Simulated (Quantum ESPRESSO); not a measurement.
# The (110) face of fcc Al (12-atom slab): surface electronic structure, part 3 of 3

How far below the vacuum do the levels of the (110) face of fcc Al (12-atom slab) lie, and where along the normal do they sit?

Measurements to set the runs against:
- Work function, clean Al(110): 4.28 eV (quoted literature experimental value). Quoted in “Microstructure, Corrosion and Mechanical Properties of TiC Particles/Al-5Mg Composite Fillers for Tungsten Arc Welding of 5083 Aluminum Alloy”, 2019, pmc:6766326.

Quantum ESPRESSO 7.5; DFT, PBEsol, plane waves, ultrasoft GBRV pseudopotentials, scalar-relativistic.

So far, work function, upper face (eV): step 5 (planar potential and vacuum level) 4.09.

### 7. Bands by layer (continued)

States with weight above 0.08 nearest the zero at X of the zone, within the window kept, -8.0 to 2.5 eV (levels that the program groups as degenerate share a row):

| E (eV) | weight, total | weight, top | weight, middle |
| --- | --- | --- | --- |
| -7.93 | 2.00 | 0.41 | 0.63 |
| -7.16 | 2.00 | 0.43 | 0.42 |
| -6.19 | 2.00 | 0.38 | 0.42 |
| -4.95 | 2.00 | 0.34 | 0.56 |
| -3.63 | 2.00 | 0.39 | 0.34 |
| -2.17 | 2.00 | 0.43 | 0.46 |
| -0.60 | 2.00 | 0.45 | 0.40 |
| 1.07 | 2.00 | 0.46 | 0.37 |

States with weight above 0.08 nearest the zero at Γ of the zone, within the window kept, -8.0 to 2.5 eV (levels that the program groups as degenerate share a row):

| E (eV) | weight, total | weight, top | weight, middle |
| --- | --- | --- | --- |
| -1.51 | 1.00 | 0.05 | 0.45 |
| -1.32 | 1.00 | 0.22 | 0.20 |
| -1.29 | 1.00 | 0.24 | 0.15 |
| -1.16 | 1.00 | 0.12 | 0.07 |
| -0.62 | 1.00 | 0.21 | 0.31 |
| -0.41 | 1.00 | 0.19 | 0.20 |
| -0.01 | 1.00 | 0.27 | 0.17 |
| 0.47 | 1.00 | 0.20 | 0.25 |
| 0.76 | 1.00 | 0.15 | 0.30 |
| 1.15 | 1.00 | 0.18 | 0.22 |

States with weight above 0.08 nearest the zero at Y of the zone, within the window kept, -8.0 to 2.5 eV (levels that the program groups as degenerate share a row):

| E (eV) | weight, total | weight, top | weight, middle |
| --- | --- | --- | --- |
| -5.74 | 2.00 | 0.41 | 0.65 |
| -4.99 | 2.00 | 0.43 | 0.41 |
| -4.05 | 2.00 | 0.35 | 0.47 |
| -2.91 | 2.00 | 0.40 | 0.47 |
| -1.21 | 2.00 | 0.38 | 0.35 |
| 0.08 | 2.00 | 0.45 | 0.48 |
| 1.33 | 2.00 | 0.10 | 0.85 |
| 1.54 | 2.00 | 0.47 | 0.37 |
| 1.63 | 2.00 | 0.29 | 0.15 |
| 2.12 | 2.00 | 0.42 | 0.64 |

States with weight above 0.08 nearest the zero at S of the zone, within the window kept, -8.0 to 2.5 eV (levels that the program groups as degenerate share a row):

| E (eV) | weight, total | weight, top | weight, middle |
| --- | --- | --- | --- |
| -2.99 | 2.00 | 0.46 | 0.41 |
| -2.67 | 2.00 | 0.37 | 0.40 |
| -2.11 | 2.00 | 0.39 | 0.39 |
| -1.73 | 2.00 | 0.28 | 0.62 |
| -1.08 | 2.00 | 0.32 | 0.55 |
| -0.31 | 2.00 | 0.51 | 0.35 |
| 0.76 | 2.00 | 0.29 | 0.46 |
| 0.91 | 2.00 | 0.59 | 0.18 |
| 2.12 | 2.00 | 0.43 | 0.41 |
| 2.32 | 1.00 | 0.12 | 0.32 |

### 8. Another try: self-consistent run

In this try the input is made faulty on purpose, to show what that does.

This step: DFT, PBEsol, plane waves, ultrasoft GBRV pseudopotentials, scalar-relativistic; changed: degauss = 0.1029 (Quantum ESPRESSO 7.5).

The input, scf.in:

```
&control
  calculation = 'scf'
  prefix = 'pes'
  outdir = './tmp'
  pseudo_dir = './pp'
  tprnfor = .true.
/
&system
  ibrav = 0
  nat = 12
  ntyp = 1
  ecutwfc = 40.0
  ecutrho = 200.0
  occupations = 'smearing'
  nbnd = 31
  smearing = 'fd'
  degauss = 0.1029
/
&electrons
  conv_thr = 7.2e-08
  mixing_beta = 0.3
  electron_maxstep = 60
  mixing_mode = 'local-TF'
/
ATOMIC_SPECIES
Al 26.9815 al_pbesol_v1.uspp.F.UPF
CELL_PARAMETERS angstrom
 4.049610080 0.000000000 0.000000000
 0.000000000 2.863507630 0.000000000
 0.000000000 0.000000000 31.749287250
ATOMIC_POSITIONS crystal
Al 1.000000000 0.000000000 0.745042160
Al 0.500000000 0.500000000 0.705048630
Al 1.000000000 0.000000000 0.657760840
Al 0.500000000 0.500000000 0.613607620
Al 1.000000000 0.000000000 0.567643410
Al 0.500000000 0.500000000 0.522547800
Al 1.000000000 0.000000000 0.477452200
Al 0.500000000 0.500000000 0.432356590
Al 1.000000000 0.000000000 0.386392380
Al 0.500000000 0.500000000 0.342239160
Al 1.000000000 0.000000000 0.294951370
Al 0.500000000 0.500000000 0.254957840
K_POINTS automatic
10 14 1 0 0 0
```

On the command line:

```
OMP_NUM_THREADS=1 mpirun -n 4 pw.x -nk 4 -in scf.in > scf.out
```

It took 2.5 min on 4 MPI ranks of Arm Neoverse V1, shared host.

Residual by cycle:

cycle, log10 residual and a bar from the least value:
```
        1        1.0 ##############################
        2        0.9 #############################
        4       -0.7 #######################
        5       -0.7 #######################
        7       -1.6 ####################
        8       -1.6 ####################
       10       -1.9 ###################
       11       -2.1 ##################
       13       -3.4 #############
       14       -4.6 ########
       16       -5.4 ######
       17       -6.9
```

The cycle converged. A setting was moved off its sound value on purpose, so this run is a test.

The fault put into the input: a smearing of electronvolts (degauss = 0.1029).

### 9. Another try: planar potential

The input, pp.in:

```
&inputpp
  prefix = 'pes'
  outdir = './tmp'
  filplot = 'v.dat'
  plot_num = 11
/
```

The input, average.in:

```
1
v.dat
1.0
400
3
3.779
```

On the command line:

```
OMP_NUM_THREADS=1 pp.x -in pp.in > pp.out
OMP_NUM_THREADS=1 average.x < average.in > average.out
```

The job ended after 1.7 s (1 MPI rank).

The run finished. A setting was moved off its sound value on purpose, so it serves as a test and not as the result.

The fault put into the input: a smearing of electronvolts (degauss = 0.1029).

### 10. Projected DOS and spectra

The input, projwfc.in:

```
&projwfc
  prefix = 'pes'
  outdir = './tmp'
  filpdos = 'pes'
  ngauss = 0
  degauss = 0.01102
  DeltaE = 0.05
  Emin = -28.16
  Emax = 13.84
/
```

On the command line:

```
OMP_NUM_THREADS=1 mpirun -n 4 projwfc.x -in projwfc.in > projwfc.out
```

It took 2.5 s on 4 MPI ranks; 10 s of CPU time.

The run finished. A setting was moved off its sound value on purpose, so it serves as a test and not as the result.

The fault put into the input: a smearing of electronvolts (degauss = 0.1029).

Side by side:

| quantity | this run | sound run | difference |
| --- | --- | --- | --- |
| share of occupied states in no projected shell (of the occupied states in the window) | 0.0149 | 0.0152 | -3.0e-4 |
| DOS at the Fermi level (states/eV/cell) | 5.2271 | 5.7252 | -0.498 |

### 11. Results

```json
{
  "work function": "4.09 eV"
}
```

What this shows: The Fermi level of the (110) face of fcc Al (12-atom slab) lies 4.09 eV below the vacuum. No level with weight over 0.3 between −3.0 and 2.5 eV at the labelled points has over 36 % of its weight in the top region and under 6 % in the middle, the test used here for a surface state; levels near these limits can still be surface states of a thicker slab. At 21.2 eV the valence spectrum has its highest listed peaks within 10.8 eV at 0.9 eV (Al 3p), 1.5 eV (Al 3p), 2.2 eV (Al 3p), 2.8 eV (Al 3p) and 3.6 eV (Al 3p). At 1486.7 eV the valence spectrum has its highest listed peaks within 11.1 eV at 0.3 eV (Al 3s), 0.9 eV (Al 3s), 2.2 eV (Al 3s), 2.8 eV (Al 3s) and 3.6 eV (Al 3s). The shell named is the one with most of the intensity, cross sections included, not always the one with most states there. In the main run, from 1486.7 eV towards hard X-rays the Al 3s share grows by 13 points, as its cross section falls more slowly with photon energy than those of the shells it gains on. Against experiment, the work function is 4.09 eV here and 4.28 eV measured (quoted in “Microstructure, Corrosion and Mechanical Properties of TiC Particles/Al-5Mg Composite Fillers for Tungsten Arc Welding of 5083 Aluminum Alloy”, 2019, pmc:6766326), 0.19 eV lower in the calculation.

[Logs are printed without paths, hosts, clocks, repeated set-up lines and the standing remarks that a program may print on its own settings, such as how far it seeks lower states.]

[Hosts, paths, dates, database ids (printed as entryN), source tags and the programs' standing remarks are cut or masked in the printed files.]

[Maps of the electrostatic potential energy from the unnamed code leave out the sawtooth potential of an applied field or a dipole correction, so their vacuum need not be flat; work functions include it.]
